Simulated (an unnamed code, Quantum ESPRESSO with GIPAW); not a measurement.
# Working through the 17O shielding tensor of GaBO3

A GIPAW calculation (PBE, plane-wave PAW, Quantum ESPRESSO with GIPAW in a patched development version; no macroscopic shape term) gives this shielding tensor, in ppm and Cartesian axes, for one O site of GaBO3 (atom 3; non-bridging on B; 3 neighbours; site symmetry 2):

```
     72.79      -20.65       21.58
    -20.65       96.63       12.46
     -8.47       -4.89      187.52
```

The cell is the R-3c form of a database entry, atoms relaxed, static and at 0 K.

**Task.** Find the isotropic shielding, the principal values, span and skew, and the reduced anisotropy and asymmetry.

1. The isotropic value is a third of the trace: (72.79 + 96.63 + 187.52) / 3 = 119.0 ppm.

2. Line positions depend to first order on the symmetric part alone, (σ + σᵀ)/2. The antisymmetric part, at most 15.0 ppm here, drops out. Less the isotropic value, the symmetric part is

```
    -46.19      -20.65        6.55
    -20.65      -22.35        3.79
      6.55        3.79       68.54
```

3. For this traceless matrix D, let p = tr(D²)/6 = 1383 and q = det(D)/2 = 21064. With φ = arccos(q / p^(3/2)) / 3 = 21.94°, the eigenvalues are 2√p cos(φ + 120°·m): 69.0, -10.4 and -58.6. So σ11 = 60.4, σ22 = 108.6 and σ33 = 188.0 ppm.

4. Span Ω = σ33 − σ11 = 127.6 ppm. Skew κ = 3(σ_iso − σ22)/Ω = 0.25.

5. In the Haeberlen order, zz is the value farthest from σ_iso (188.0), yy the nearest (108.6). The reduced anisotropy is σ_zz − σ_iso = 69.0 ppm and η = (σ_yy − σ_xx)/(σ_zz − σ_iso) = 0.70.

6. From the shielding alone, a static powder pattern of a rigid site is 127.6 ppm wide, with its peak 79.4 ppm from the most shielded edge; the quadrupolar coupling of this nucleus reshapes it and can swamp it.

Measured cost of this study's runs, whether or not they are used above (PBE, GaBO3, 10 atoms, k-mesh 4×4×4, cutoff 70 Ry), all on 4 MPI ranks of Intel Xeon Platinum 8175M at 2.50GHz (Skylake/Cascade Lake), shared host:

| program | run | wall time |
| --- | --- | --- |
| Quantum ESPRESSO's pw.x | SCF | 3.8 min |
| Quantum ESPRESSO's gipaw.x | NMR shieldings | 22 min |

Each time is that of one step. Some steps read the files of earlier runs, which need not all be listed here.

[Banner, clock, file and message-heading lines were taken out of the pw.x and gipaw.x logs.]

[Logs are printed without paths, hosts, clocks, repeated set-up lines and the standing remarks that a program may print on its own settings, such as how far it seeks lower states.]

[Hosts, paths, dates, database ids (printed as entryN), source tags and the programs' standing remarks are cut or masked in the printed files.]

[This study's Quantum ESPRESSO runs used a patched development version (8.0dev).]
